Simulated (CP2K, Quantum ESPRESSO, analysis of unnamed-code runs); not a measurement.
# SnO2 (P4_2/mnm):H_i (bond centre, by O), a ladder of methods on one cell (CP2K)

We place the charge-transition levels of H_i (bond centre, by O) in SnO2 (P4_2/mnm) with atom-centred orbitals, then repeat the energies at other levels of method to see what holds. Model: a cell of 72 host atoms with 1 H put in.

Program: CP2K 2026.2. Level of theory: CP2K Gaussian and plane waves DFT, PBEsol, SR-DZVP basis, GTH potentials; charged supercells in a uniform background, point-charge correction with alignment at far sites; the defect is named by its starting site, which the atom put in leaves on relaxing, at some charges or all; energies and band edges count from a defect-free reference that was run again at each level. Results are calculated unless marked as measured.

**Measured values to reproduce.**

For SnO2, rutile (undoped SnO2, value from earlier experiment), “Tunable Transparent Conductors Based on SnO2: Theoretical and Experimental Studies of Codoping” (2024, pmc:11656248) quotes earlier work: band gap (band gap of undoped SnO2, quoted experimental value) about 3.6 eV [Literature value quoted in passing in the theory part as a benchmark; sample form …].

## 1. The starting structure

The cell holds 73 atoms: 24 Sn, 48 O and 1 H. Its edges and angles: a = 9.530 Å, b = 9.530 Å, c = 9.622 Å, α = 90.0°, β = 90.0°, γ = 90.0°. It derives from SnO2 (space group P4_2/mnm). Nearest the centre at fractional (0.325, 0.675, 0.503): H73 at 0.00 Å, Sn25 at 1.03 Å, O28 at 1.06 Å, O30 at 2.33 Å, O29 at 2.33 Å, O36 at 2.33 Å, O35 at 2.33 Å, Sn68 at 2.87 Å.

The host's dielectric constants go in as inputs: (4.78, 4.78, 4.97) for the electrons alone, (13.78, 13.78, 10.42) with the ions, from a response run on this crystal (DFPT, PBEsol, Quantum ESPRESSO) at that run's own cell.

The cell's shortest repeat is 9.5 Å.

The lattice is that of the generated start and is not relaxed at this level, so the cell is under some stress. The defect cells started from host positions that belonged to a slightly different cell and were relaxed from there (far atoms can keep part of that offset, which is not corrected); the defect-free reference was therefore run again, with its atoms relaxed in this cell from the symmetric sites after random displacements of about 0.02 Å, and all energies, band edges, site potentials and the largest displacements by state count from it. The distances above are those of the first positions.

## 2. Band edges

Levels are counted from the valence top, which comes from the defect-free supercell, zone centre alone; the energy of the host comes from the defect-free supercell at the defects' own k-points, so that the host's part of the sampling error cancels.

The reference run again (same program, basis, grids and k-point as the defect cells; input and log not shown here) gives a total energy of -23162.550 eV, 3.817 eV below the mismatched cell, a highest filled level at 4.792 eV and a lowest empty one at 5.567 eV on its own zero.

The gap at this level is 0.78 eV. The plane-wave run of the sampling test gives 0.91 eV with the same functional, on its own k-points and positions; whether basis, potentials, k-points or positions make the difference was not traced.

Test of the sampling: at the zone centre alone the host's energy lies 17 meV an atom above its value on a dense mesh of the primitive cell, both taken in plane waves, close enough for the relaxations, while formation energies at this sampling may be off by a tenth of an eV or more.

## 3. Relaxing each charge state

Each state starts from the atoms near the defect displaced at random, so that no symmetry of the ideal site is imposed. An odd electron count needs spin polarisation, and the total moment is held fixed to keep the state apart from its neighbours in spin. Charge 0 is shown in full.

defect.inp reads:

```
&GLOBAL
  PROJECT defect
  RUN_TYPE GEO_OPT
  PRINT_LEVEL LOW
&END GLOBAL
&FORCE_EVAL
  METHOD QS
  &DFT
    BASIS_SET_FILE_NAME BASIS_MOLOPT
    POTENTIAL_FILE_NAME GTH_POTENTIALS
    UKS T
    MULTIPLICITY 2
    &MGRID
      CUTOFF 500
      REL_CUTOFF 45
      NGRIDS 5
    &END MGRID
    &QS
      METHOD GPW
      EPS_DEFAULT 1.0E-10
      EXTRAPOLATION USE_PREV_P
    &END QS
    &SCF
      SCF_GUESS ATOMIC
      EPS_SCF 1.0E-5
      MAX_SCF 150
      ADDED_MOS 16 16
      CHOLESKY OFF
      EPS_EIGVAL 1.0E-7
      &DIAGONALIZATION ON
        ALGORITHM STANDARD
      &END DIAGONALIZATION
      &MIXING ON
        METHOD BROYDEN_MIXING
        ALPHA 0.2
        BETA 1.5
        NBUFFER 8
      &END MIXING
      &SMEAR ON
        METHOD FERMI_DIRAC
        ELECTRONIC_TEMPERATURE [K] 116.045
        FIXED_MAGNETIC_MOMENT 1
      &END SMEAR
    &END SCF
    &XC
      &XC_FUNCTIONAL
        &GGA_X_PBE_SOL
        &END GGA_X_PBE_SOL
        &GGA_C_PBE_SOL
        &END GGA_C_PBE_SOL
      &END XC_FUNCTIONAL
    &END XC
    &PRINT
      &KPOINTS ON
      &END KPOINTS
      &MULLIKEN ON
        &EACH
          QS_SCF 0
          GEO_OPT 0
          CELL_OPT 0
          MD 0
        &END EACH
        ADD_LAST NUMERIC
      &END MULLIKEN
      &MO ON
        ENERGIES T
        OCCUPATION_NUMBERS T
        &EACH
          QS_SCF 0
          GEO_OPT 0
          CELL_OPT 0
          MD 0
        &END EACH
        ADD_LAST NUMERIC
      &END MO
      &E_DENSITY_CUBE ON
        STRIDE 2 2 2
        &EACH
          QS_SCF 0
          GEO_OPT 0
          CELL_OPT 0
          MD 0
        &END EACH
        ADD_LAST NUMERIC
      &END E_DENSITY_CUBE
      &V_HARTREE_CUBE ON
        STRIDE 2 2 2
        &EACH
          QS_SCF 0
          GEO_OPT 0
          CELL_OPT 0
          MD 0
        &END EACH
        ADD_LAST NUMERIC
      &END V_HARTREE_CUBE
    &END PRINT
  &END DFT
  &SUBSYS
    &CELL
      A 9.5296360000 0.0000000000 0.0000000000
      B 0.0000000000 9.5296360000 0.0000000000
      C 0.0000000000 0.0000000000 9.6224994000
      PERIODIC XYZ
    &END CELL
    &COORD
      Sn  2.3569346667 2.3731520694 1.5538799306
      Sn  -0.0424703333 -0.0460779306 -0.0973150694
      O   0.8865816667 3.8622940694 1.5423259306
      O   3.8202516667 0.8783390694 1.5418909306
      O   1.4348086667 1.4427070694 -0.0853460694
      O   3.2903126667 3.2966510694 -0.0850080694
      Sn  2.3930529621 2.3881916976 4.8004030292
      Sn  -0.0419473333 -0.0454579306 3.1826549306
      O   0.8879503373 3.9074193073 4.8041792357
      O   3.8299188306 0.8671590434 4.8697232288
      O   1.4346306667 1.4430370694 3.1946309306
      O   3.3355311532 3.3063586811 3.2082785579
      Sn  2.3573296667 2.3730230694 8.1139739306
      Sn  -0.0414393333 -0.0454719306 6.4621509306
      O   0.8856826667 3.8606980694 8.1028009306
      O   3.8200866667 0.8784050694 8.1016219306
      O   1.4330496667 1.4435660694 6.4740329306
      O   3.3252249958 3.2738543206 6.4471994282
      Sn  2.3473174218 7.1980043717 1.5887585997
      Sn  -0.0495013333 4.7801080694 -0.0966500694
      O   0.8876456667 8.6474510694 1.5422639306
      O   3.8484917030 5.6870954992 1.5718622811
      O   1.4567406667 6.2303590694 -0.0826950694
      O   3.3033746667 8.0868140694 -0.0830710694
      Sn  2.3235415659 7.1793163036 4.8504994027
      Sn  -0.0799194804 4.8109237832 3.2079760467
      O   0.9108756945 8.6772195732 4.8536076668
      O   3.8037913517 5.7000995668 4.8565345127
      O   1.4285394143 6.2304229734 3.1531985778
      O   3.2799692840 8.0650992789 3.1595220593
      Sn  2.3558700269 7.1698825060 8.1628542307
      Sn  -0.0288259329 4.8124460378 6.4318354546
      O   0.8873726667 8.6472030694 8.1016049306
      O   3.8387503337 5.7288885951 8.0723144541
      O   1.4689386803 6.2323990879 6.4307286025
      O   3.2603618603 8.1066118477 6.4682854328
      Sn  7.1771496667 2.3628770694 1.5571649306
      Sn  4.7598206667 -0.0363959306 -0.0966010694
      O   5.6770496667 3.8162930694 1.5444499306
      O   8.6613156667 0.8836410694 1.5422669306
      O   6.2421386667 1.4415660694 -0.0817510694
      O   8.0964386667 3.3019380694 -0.0814940694
      Sn  7.1772086667 2.3618560694 4.8369829306
      Sn  4.7499169580 -0.0786213040 3.1582189791
      O   5.6361606672 3.8105746515 4.7921009602
      O   8.6613746667 0.8833460694 4.8218659306
      O   6.2426436667 1.4412860694 3.1972749306
      O   8.0971056667 3.3019660694 3.1979789306
      Sn  7.1771456667 2.3617250694 8.1167169306
      Sn  4.7506943857 -0.0474466103 6.5103606552
      O   5.6740656667 3.8121930694 8.1031749306
      O   8.6614126667 0.8835420694 8.1022559306
      O   6.2427586667 1.4407480694 6.4772209306
      O   8.0963216667 3.3018730694 6.4780799306
      Sn  7.1651766667 7.1761890694 1.5555389306
      Sn  4.7726776667 4.7650420694 -0.0957230694
      O   5.6803256667 8.6490590694 1.5429559306
      O   8.6658936667 5.7181870694 1.5428659306
      O   6.2567366667 6.2318250694 -0.0847280694
      O   8.0979846667 8.0998630694 -0.0846990694
      Sn  7.1971067343 7.2105727627 4.8581773272
      Sn  4.7611253288 4.7242505631 3.2146542204
      O   5.6497465810 8.6350748527 4.7837053635
      O   8.6815016949 5.7247132617 4.8695630405
      O   6.2292512467 6.1940577263 3.1770486825
      O   8.0980766667 8.0996840694 3.1952699306
      Sn  7.1661956667 7.1770530694 8.1143819306
      Sn  4.7565808366 4.7327015343 6.5017552767
      O   5.6793596667 8.6485930694 8.1018659306
      O   8.6661416667 5.7183940694 8.1015189306
      O   6.2422568126 6.2594041625 6.5138072732
      O   8.0986716667 8.0998410694 6.4750839306
      H   3.0799172943 6.4547965932 4.7938212267
    &END COORD
    &KIND Sn
      BASIS_SET DZVP-MOLOPT-SR-GTH-q4
      POTENTIAL GTH-PBE-q4
    &END KIND
    &KIND O
      BASIS_SET DZVP-MOLOPT-SR-GTH-q6
      POTENTIAL GTH-PBE-q6
    &END KIND
    &KIND H
      BASIS_SET DZVP-MOLOPT-SR-GTH-q1
      POTENTIAL GTH-PBE-q1
    &END KIND
    &PRINT
      &ATOMIC_COORDINATES ON
      &END ATOMIC_COORDINATES
      &CELL ON
      &END CELL
    &END PRINT
  &END SUBSYS
  &PRINT
    &FORCES ON
    &END FORCES
  &END PRINT
&END FORCE_EVAL
&MOTION
  &GEO_OPT
    OPTIMIZER BFGS
    MAX_ITER 80
    MAX_FORCE [eV*angstrom^-1] 0.04
    RMS_FORCE [eV*angstrom^-1] 0.04
    MAX_DR 5.0E-2
    RMS_DR 3.0E-2
  &END GEO_OPT
  &PRINT
    &TRAJECTORY ON
    &END TRAJECTORY
    &CELL ON
    &END CELL
    &FORCES ON
    &END FORCES
    &RESTART OFF
    &END RESTART
    &RESTART_HISTORY OFF
    &END RESTART_HISTORY
  &END PRINT
&END MOTION
```

Launch:

```console
$ OMP_NUM_THREADS=1 cp2k.psmp -i defect.inp -o defect.out
```

Numbers of over 12 decimals in the logs are rounded to 6 here.

The log of the run:

```text
CP2K| version string:                                       CP2K version 2026.2
 CP2K| Input file name                                                defect.inp

[...]
GLOBAL| Basis set file name                                        BASIS_MOLOPT
 GLOBAL| Potential file name                                      GTH_POTENTIALS
[...]
GLOBAL| Project name                                                     defect
 GLOBAL| Run type                                                        GEO_OPT
[...]
GLOBAL| Total number of message passing processes                             1
 GLOBAL| Number of threads for this process                                    1
[...]
CELL| Volume [angstrom^3]:                                           873.857298
 CELL| Vector a [angstrom]:       9.530     0.000     0.000   |a| =     9.529636
 CELL| Vector b [angstrom]:       0.000     9.530     0.000   |b| =     9.529636
 CELL| Vector c [angstrom]:       0.000     0.000     9.622   |c| =     9.622499
 CELL| Angle (b,c), alpha [degree]:                                    90.000000
 CELL| Angle (a,c), beta  [degree]:                                    90.000000
 CELL| Angle (a,b), gamma [degree]:                                    90.000000
 CELL| Numerically orthorhombic:                                             YES
 CELL| Periodicity                                                           XYZ

[...]
TOTAL NUMBERS AND MAXIMUM NUMBERS

  Total number of            - Atomic kinds:                                   3
                             - Atoms:                                         73
                             - Shell sets:                                    73
                             - Shells:                                       363
                             - Primitive Cartesian functions:                365
                             - Cartesian basis functions:                   1013
                             - Spherical basis functions:                    941

  Maximum angular momentum of- Orbital basis functions:                        2
                             - Local part of the GTH pseudopotential:          2
                             - Non-local part of the GTH pseudopotential:      4

 MODULE QUICKSTEP: ATOMIC COORDINATES IN ANGSTROM

   Atom Kind Element         X             Y             Z       Z(eff)     Mass
[... as in the input ...]

 SCF PARAMETERS         Density guess:                                    ATOMIC
                        --------------------------------------------------------
                        max_scf:                                             150
                        max_scf_history:                                       0
                        max_diis:                                              4
                        --------------------------------------------------------
                        eps_scf:                                        1.00E-05
                        eps_scf_history:                                0.00E+00
                        eps_diis:                                       1.00E-01
                        eps_eigval:                                     1.00E-07
                        --------------------------------------------------------
                        level_shift [a.u.]:                             0.000000
                        added MOs                                        16   16
                        --------------------------------------------------------
                        Mixing method:                            BROYDEN_MIXING
                                                charge density mixing in g-space
                        --------------------------------------------------------
                        Smear method:                                FERMI_DIRAC
                        Electronic temperature [K]:                        116.0
[...]
Spin 2

 Number of electrons:                                                        192
 Number of occupied orbitals:                                                192
 Number of molecular orbitals:                                               208

 Number of orbital functions:                                                941
 Number of independent orbital functions:                                    941

 SCF WAVEFUNCTION OPTIMIZATION

  Step     Update method    Convergence         Total energy    Change
  ------------------------------------------------------------------------------
     1 Broy./Diag. 0.20E+00     0.00002201      -851.8181588221 -8.52E+02
     2 Broy./Diag. 0.20E+00     0.00000573      -851.8182625924 -1.04E-04

  *** SCF run converged in     2 steps ***

  Electronic density on regular grids:       -384.9999999978        0.0000000022
  Core density on regular grids:              384.9999999499       -0.0000000501
  Total charge density on r-space grids:       -0.0000000479
  Total charge density g-space grids:          -0.0000000479

  Overlap energy of the core charge distribution:               1.9963e-06
  Self energy of the core charge distribution:              -2173.717009
  Core Hamiltonian energy:                                    610.279390
  Hartree energy:                                             905.944560
  Exchange-correlation energy:                               -194.325206
  Electronic entropic energy:                                  -0.000000
  Fermi energy:                                                 0.251455

  Total energy:                                              -851.818263
  Total energy (extrapolated to T->0):                       -851.818263

 MO| ALPHA EIGENVALUES AND OCCUPATION NUMBERS
 MO|
 MO|  Index      Eigenvalue [a.u.]        Eigenvalue [eV]             Occupation
 [... lower levels ...]
 MO|    184               0.149436               4.066350               1.000000
 MO|    185               0.149693               4.073367               1.000000
 MO|    186               0.152278               4.143693               1.000000
 MO|    187               0.153307               4.171703               1.000000
 MO|    188               0.154059               4.192150               1.000000
 MO|    189               0.155043               4.218923               1.000000
[...]
MO| Sum:                                                             193.000000
 MO| E(Fermi):            0.308845 a.u.          8.404089 eV
 MO| Band gap:            0.116789 a.u.          3.178002 eV

 MO| BETA EIGENVALUES AND OCCUPATION NUMBERS
 MO|
 MO|  Index      Eigenvalue [a.u.]        Eigenvalue [eV]             Occupation
 [... lower levels ...]
[...]
MO|    206               0.379982              10.339828               0.000000
 MO|    207               0.380401              10.351238               0.000000
 MO|    208               0.382405              10.405760               0.000000
 MO| Sum:                                                             192.000000
 MO| E(Fermi):            0.194065 a.u.          5.280785 eV
 MO| Band gap:            0.029265 a.u.          0.796344 eV

  Integrated spin density:                                          1.0000000000
  Integrated absolute spin density:                                 1.0507250025

 The sum of alpha and beta density is written in Cube    file format to the file:

 defect-ELECTRON_DENSITY-1_25.cube

 The spin density is written in Cube    file format to the file:

 defect-SPIN_DENSITY-1_25.cube

 !-----------------------------------------------------------------------------!
                     Mulliken Population Analysis

 #  Atom  Element  Kind  Atomic population (alpha,beta) Net charge  Spin moment
       1     Sn       1         1.198363     1.145710     1.655927     0.052653
       2     Sn       1         1.192926     1.142650     1.664424     0.050276
       3     O        2         3.416145     3.421481    -0.837626    -0.005336
       4     O        2         3.415450     3.420840    -0.836290    -0.005391
       5     O        2         3.415817     3.420902    -0.836719    -0.005084
       6     O        2         3.414697     3.420010    -0.834708    -0.005313
[...]
71     O        2         3.413714     3.419408    -0.833123    -0.005694
      72     O        2         3.417167     3.421968    -0.839136    -0.004801
      73     H        3         0.405129     0.403376     0.191495     0.001753
 # Total charge and spin      193.000000   192.000000    -0.000000     1.000000

 !-----------------------------------------------------------------------------!

 ENERGY| Total FORCE_EVAL ( QS ) energy [hartree]           -851.818263
```

The job ended after 2.1 h (1 thread of Arm Neoverse V2, shared host; peak memory 2.9 GiB).

The trajectory file begins after the first move, so step 0 below is not the start; the moves count from the displaced start. The last entry is the final structure solved once more.

The steps of the relaxation (22 of 26):

```
step  energy less that of the first step (eV)
   0                                   0.0000
   1                                  -1.9524
   2                                  -2.7837
   4                                  -3.5420
   5                                  -3.9202
   6                                  -4.2868
   7                                  -4.4803
   8                                  -4.8094
  10                                  -5.2674
  11                                  -5.3725
  12                                  -5.4305
  13                                  -5.4647
  14                                  -5.4887
  15                                  -5.5074
  17                                  -5.5263
  18                                  -5.5321
  19                                  -5.5366
  20                                  -5.5396
  21                                  -5.5423
  23                                  -5.5454
  24                                  -5.5465
  25                                  -5.5494
```

The atoms that moved most (Å, the mean shift of all atoms taken out):

```
atom      dx      dy      dz  length
 H73   1.531   0.310   0.028   1.563
 O28   0.198   0.249  -0.040   0.320
 O63  -0.127  -0.241   0.039   0.275
Sn31  -0.007  -0.037  -0.149   0.153
 O18  -0.067   0.101  -0.050   0.131
 O71  -0.010  -0.059  -0.113   0.128
Sn25  -0.112   0.037  -0.038   0.124
 O54  -0.099   0.013  -0.066   0.120
```

Neighbours of H73 at the end:

```
atom  distance (Å)
 O28         1.018
 O63         1.867
 O71         2.332
 O65         2.352
Sn25         2.442
 O36         2.447
 O30         2.461
Sn68         2.627
Sn61         2.627
Sn62         2.644
```

(Continued in part 2 of 2.)

[Logs are printed without paths, hosts, clocks, repeated set-up lines and the standing remarks that a program may print on its own settings, such as how far it seeks lower states.]

[Hosts, paths, dates, database ids (printed as entryN), source tags and the programs' standing remarks are cut or masked in the printed files.]

[For some hosts the program warned that the k-mesh of the response run may be too coarse for force constants and the static dielectric constant; such warnings are not shown here.]

[Charge tables in the logs are Mulliken or Hirshfeld populations, whose sizes and signs can differ; where basis functions stand at a vacancy, SIESTA counts their charge against the missing atom's valence.]

[In relaxation paths of CP2K, step 0 can be the structure after the first move, since the trajectory file begins there, and the last row can be the final structure solved once more.]

[This study's Quantum ESPRESSO runs used version 7.5.]
